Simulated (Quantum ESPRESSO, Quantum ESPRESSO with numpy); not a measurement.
# Carriers in BeS

Wanted: the gap, valleys, effective masses and constant-relaxation-time transport of BeS.

Main program and level: Quantum ESPRESSO 7.5; DFT PBEsol, scalar-relativistic, plane waves, PseudoDojo norm-conserving pseudopotentials.

This is a report of a sequence of runs, with most program output left out.

The database entry behind the starting cell differs from later determinations by our own check (0.1 to 0.3 % short, probably kX units), so it need not match the best structure at ambient conditions.

## 1. The structure

Symmetry: F-43m, No. 216, cubic system. Conventional cell: a = 4.850 Å, b = 4.850 Å, c = 4.850 Å, α = 90.00°, β = 90.00°, γ = 90.00°. Nearest to Be lie 4 S at 2.10 Å. Nearest to S lie 4 Be at 2.10 Å. Farther neighbours and most contacts between anions are not listed.

## 2. A first look on a coarse mesh

A cheap first run: it tells metal from semiconductor and sets the mesh and the occupations of what follows.

The input, probe.in:

```
 &control
    calculation='scf',
    prefix='x',
    outdir='./tmp',
    pseudo_dir='./pseudo',
    tprnfor=.true.,
    tstress=.true.,
    verbosity='high',
 /
 &system
    ibrav=0,
    nat=2,
    ntyp=2,
    ecutwfc=88.0,
    occupations='smearing',
    smearing='gaussian',
    degauss=0.01,
 /
 &electrons
    conv_thr=1.0d-07,
    mixing_beta=0.7,
    electron_maxstep=100,
 /
ATOMIC_SPECIES
 Be      9.0122  Be.upf
 S      32.0600  S.upf
CELL_PARAMETERS angstrom
     0.000000000    2.425000000    2.425000000
     2.425000000    0.000000000    2.425000000
     2.425000000    2.425000000    0.000000000
ATOMIC_POSITIONS crystal
 Be     0.000000000   0.000000000   0.000000000
 S      0.750000000   0.750000000   0.750000000
K_POINTS automatic
 6 6 6 0 0 0
```

Launch:

```bash
> OMP_NUM_THREADS=1 mpirun -n 4 pw.x -nk 4 -in probe.in > probe.out
```

Wall time 2.7 s (4 MPI ranks of Intel Xeon Platinum 8488C (Sapphire Rapids), shared host); peak memory 0.08 GiB; 8.9 s of CPU time.

A gap read on the k-mesh alone can miss the band edges.

This step gave:

- free energy: -679.7586 eV
- energy per atom: -339.8793 eV
- volume per atom: 14.26 Å³
- pressure: -0.5860 GPa
- gap on the ground-state mesh: 2.928 eV

The cell starts near rest (-0.6 GPa), and the mesh shows a gap of 2.93 eV.

## 3. Ground state

The self-consistent density of the unstrained cell, on which its band runs build.

scf.in, as its differences from probe.in of step 2:

```diff
@@ -7,3 +7,2 @@
     tstress=.true.,
-    verbosity='high',
  /
@@ -14,8 +13,7 @@
     ecutwfc=88.0,
-    occupations='smearing',
-    smearing='gaussian',
-    degauss=0.01,
+    occupations='fixed',
+    nbnd=7,
  /
  &electrons
-    conv_thr=1.0d-07,
+    conv_thr=1.0d-12,
     mixing_beta=0.7,
@@ -34,2 +32,2 @@
 K_POINTS automatic
- 6 6 6 0 0 0
+ 8 8 8 0 0 0
```

Launch:

```bash
> OMP_NUM_THREADS=1 mpirun -n 4 pw.x -nk 4 -in scf.in > scf.out
```

The job ended after 3.9 s (4 MPI ranks; peak memory 0.08 GiB).

Numbers from this step:

```
free energy                  : -679.7615 eV
energy per atom              : -339.8807 eV
pressure                     : -0.621 GPa
gap on the ground-state mesh : 2.930 eV
```

At this level the gap is 2.93 eV on the k-mesh of the self-consistent run, which can miss the band edges.

## 4. Bands over the whole zone

Transport needs the bands over the whole zone. They are solved at fixed density on 24×24×24 points, with empty bands.

The input, nscf.in:

```
 &control
  verbosity = 'high'
    calculation='nscf',
    prefix='x',
    outdir='./tmp',
    pseudo_dir='./pseudo',
 /
 &system
  nbnd = 13
    ibrav=0,
    nat=2,
    ntyp=2,
    ecutwfc=88.0,
    occupations='fixed',
 /
 &electrons
  diago_full_acc = .true.
  diago_thr_init = 1.0d-9
    conv_thr=1.0d-12,
    mixing_beta=0.7,
    electron_maxstep=100,
 /
ATOMIC_SPECIES
 Be      9.0122  Be.upf
 S      32.0600  S.upf
CELL_PARAMETERS angstrom
     0.000000000    2.425000000    2.425000000
     2.425000000    0.000000000    2.425000000
     2.425000000    2.425000000    0.000000000
ATOMIC_POSITIONS crystal
 Be     0.000000000   0.000000000   0.000000000
 S      0.750000000   0.750000000   0.750000000
K_POINTS automatic
 24 24 24 0 0 0
```

Launch:

```bash
> OMP_NUM_THREADS=1 mpirun -n 4 pw.x -nk 4 -in nscf.in > nscf.out
```

Run time: 32 s. Hardware: 4 MPI ranks; peak memory 0.08 GiB.

This step gave:

```
gap on the band mesh : 2.930 eV
```

## 5. Effective masses

Central differences along 13 directions give the curvature at each extremum. Two step lengths are used, which the caption names.

bands.in, as its differences from nscf.in of step 4:

```diff
@@ -2,3 +2,3 @@
   verbosity = 'high'
-    calculation='nscf',
+    calculation='bands',
     prefix='x',
@@ -32,3 +32,12 @@
  S      0.750000000   0.750000000   0.750000000
-K_POINTS automatic
- 24 24 24 0 0 0
+K_POINTS crystal
+ 106
+   0.000000000 -0.500000000 -0.500000000 1
+   0.000000000 -0.484561971 -0.484561971 1
+   0.015438029 -0.500000000 -0.484561971 1
+   0.015438029 -0.484561971 -0.500000000 1
+   0.010916335 -0.489083665 -0.478167329 1
+  -0.010916335 -0.489083665 -0.500000000 1
+   0.010916335 -0.478167329 -0.489083665 1
+  -0.010916335 -0.500000000 -0.489083665 1
+      [... 98 more points cut here ...]
```

Launch:

```bash
> OMP_NUM_THREADS=1 mpirun -n 4 pw.x -nk 4 -in bands.in > bands.out
```

The job ended after 9.9 s (4 MPI ranks; peak memory 0.08 GiB; 39 s of CPU time).

Numbers from this step:

| Quantity | Value |
| --- | --- |
| gap | 2.930 eV |
| least direct gap at the extrema | 5.595 eV |

Principal masses from central differences at 0.008 and 0.03 1/Å; none where several bands meet, where no mass tensor could be fitted or where the gap at the point is too small for a parabola; 0.04 and 0.08 1/Å away from Γ, extrapolated to zero step, since the plane-wave count jumps with k. Band extrema:

```
      band  point  k1   k2   k3  valleys in the zone  degeneracy  E - E_VBM (eV)  direct gap there (eV)  m1 (m_e)  m2 (m_e)  m3 (m_e)  DOS mass of one valley (m_e)  conductivity mass (m_e)  non-parabolicity (1/eV)
conduction      X   0  0.5  0.5                    3           1            2.93                  5.598     0.281     0.281     0.799                         0.398                    0.359                        -
   valence      Γ   0    0    0                    1           3               0                  5.595         -         -         -                             -                        -                        -
```

Cartesian directions of the cell. Directional masses, by row:

```
      band  point  branch from the edge  offset from the edge (eV)  m along 100 (m_e)  m along 010 (m_e)  m along 001 (m_e)  m along 110 (m_e)  m along 101 (m_e)  m along 011 (m_e)  m along 111 (m_e)
conduction      X                     1                          0              0.799              0.281              0.281              0.416              0.416              0.281              0.359
   valence      Γ                     1                          0              0.553              0.553              0.553               4.33               4.33               4.33               1.32
   valence      Γ                     2                          0              0.553              0.553              0.553              0.553              0.553              0.553               1.32
   valence      Γ                     3                          0              0.331              0.331              0.331              0.217              0.217              0.217              0.195
```

Band alignment, in eV, zero at the valence-band maximum:

```
              energy (eV)
conduction X         2.93
   valence Γ         0.00
   valence Γ         0.00
   valence Γ         0.00
```

The refined gap is 2.930 eV, within a few meV of the value on the ground-state mesh. The valence top is threefold here, which spin–orbit coupling would split.

## 6. Boltzmann transport at constant relaxation time

Boltzmann transport with one relaxation time: doping only moves the chemical potential, and τ drops out of the Seebeck and Hall coefficients.

This step: DFT PBEsol, scalar-relativistic, plane waves, PseudoDojo norm-conserving pseudopotentials (Quantum ESPRESSO with numpy post-processing).

Numbers from this step:

| Quantity | Value |
| --- | --- |
| hole density-of-states mass at 300 K | 2.12 m_e, all valleys |
| electron density-of-states mass at 300 K | 0.855 m_e, all valleys; rough where light |
| gap used | 2.930 eV |

[end of part 1 of 2]

[Launcher and loader lines and one remark on files are left out of these logs.]

[Logs are printed without paths, hosts, clocks, repeated set-up lines and the standing remarks that a program may print on its own settings, such as how far it seeks lower states.]

[Hosts, paths, dates, database ids (printed as entryN), source tags and the programs' standing remarks are cut or masked in the printed files.]
